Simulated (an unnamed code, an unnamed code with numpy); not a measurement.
# TiO2: Seebeck coefficient, 600 K against p-type doping, fitted and tested on a withheld row

System: TiO2, 4 Ti and 8 O in the cell, space group I4/m. Cell as run: a = 6.409, b = 6.409, c = 6.409 Å, angles 94.9, 94.9, 145.9°, 12 atoms. From the study “Carriers in TiO2”.

Method: DFT PBEsol, scalar-relativistic, plane waves, PAW; PAW set soft_1 (unnamed code). Settings shared by all rows: cutoff 600 eV. Semilocal functionals usually give gaps that are too small, and light masses that are too light along with them.

Boltzmann transport in rigid bands with a constant relaxation time, without phonon drag. Mean of the diagonal.

Results; the value marked ? is withheld:

| p-type doping (cm⁻³) | Seebeck coefficient, 600 K (μV/K) |
| --- | --- |
| 1.000e17 | 862.1 |
| 1.000e18 | 663.8 |
| 3.000e18 | ? |
| 1.000e19 | 466.2 |
| 3.000e19 | 373.3 |
| 1.000e20 | 275.8 |
| 3.000e20 | 197.6 |
| 1.000e21 | 134.1 |

Fit the rows given and predict the Seebeck coefficient, 600 K at p-type doping = 3.000e18 cm⁻³.

**Law.** For a non-degenerate semiconductor the Seebeck coefficient moves by (k/e) ln 10 = 198 μV/K for each decade of carriers, a straight line in log10 n. Only rows with |S| over 200 μV/K (a picked bound, near the onset of degeneracy) and past any maximum of |S| are used. In symbols, S = c0 + c1 log10 n, with Seebeck coefficient, 600 K in μV/K.

**Fit.** Least squares on 5 rows: the means are 18.6954 for log10 n and 528.24 for the value; the sums about the means are Sxx = 5.76362 and Sxy = -1129.63. So c1 = Sxy/Sxx = -195.992 and c0 = 528.24 − c1 × 18.6954 = 4192.4.

| p-type doping (cm⁻³) | log10 n | computed | fit | computed − fit |
| --- | --- | --- | --- | --- |
| 1.000e17 | 17 | 862.1 | 860.54 | 1.56 |
| 1.000e18 | 18 | 663.8 | 664.54 | -0.74 |
| 1.000e19 | 19 | 466.2 | 468.55 | -2.35 |
| 3.000e19 | 19.477 | 373.3 | 375.06 | -1.76 |
| 1.000e20 | 20 | 275.8 | 272.56 | 3.24 |

The slope is -196 μV/K a decade, 99 % of the non-degenerate 198.

**Prediction.** At p-type doping = 3.000e18 cm⁻³, log10 n = 18.477, so the law predicts 571.06 μV/K. The computed value is 569.3 μV/K, 1.76 below the prediction (0.3 % of it). The row lies between fitted rows, so this is an interpolation. The miss is about equal to the rms residual of the fit, 2.10.

Wall times in the study that this comes from, which may hold more runs than are used here (unnamed code, PBEsol, TiO2, 12 atoms, cutoff 600 eV), all on 4 threads of Arm Neoverse V1, shared host:

| run | k-mesh | dense mesh | runs | wall time |
| --- | --- | --- | --- | --- |
| SCF | 6×6×6 | – | 1 | 11 s |
| cell relaxation | 8×8×8 | – | 2 | 2.1 to 5.5 min each |
| SCF, dense-mesh levels and bands, from a saved state | 8×8×8 | 8×8×8 | 1 | 37 s |
| SCF and states at listed k-points, from a saved state | 8×8×8 | – | 1 | 47 s |

Each time is that of one step. Some steps read the files of earlier runs, which need not all be listed here.

[Hosts, paths, dates, database ids (printed as entryN), source tags and the programs' standing remarks are cut or masked in the printed files.]
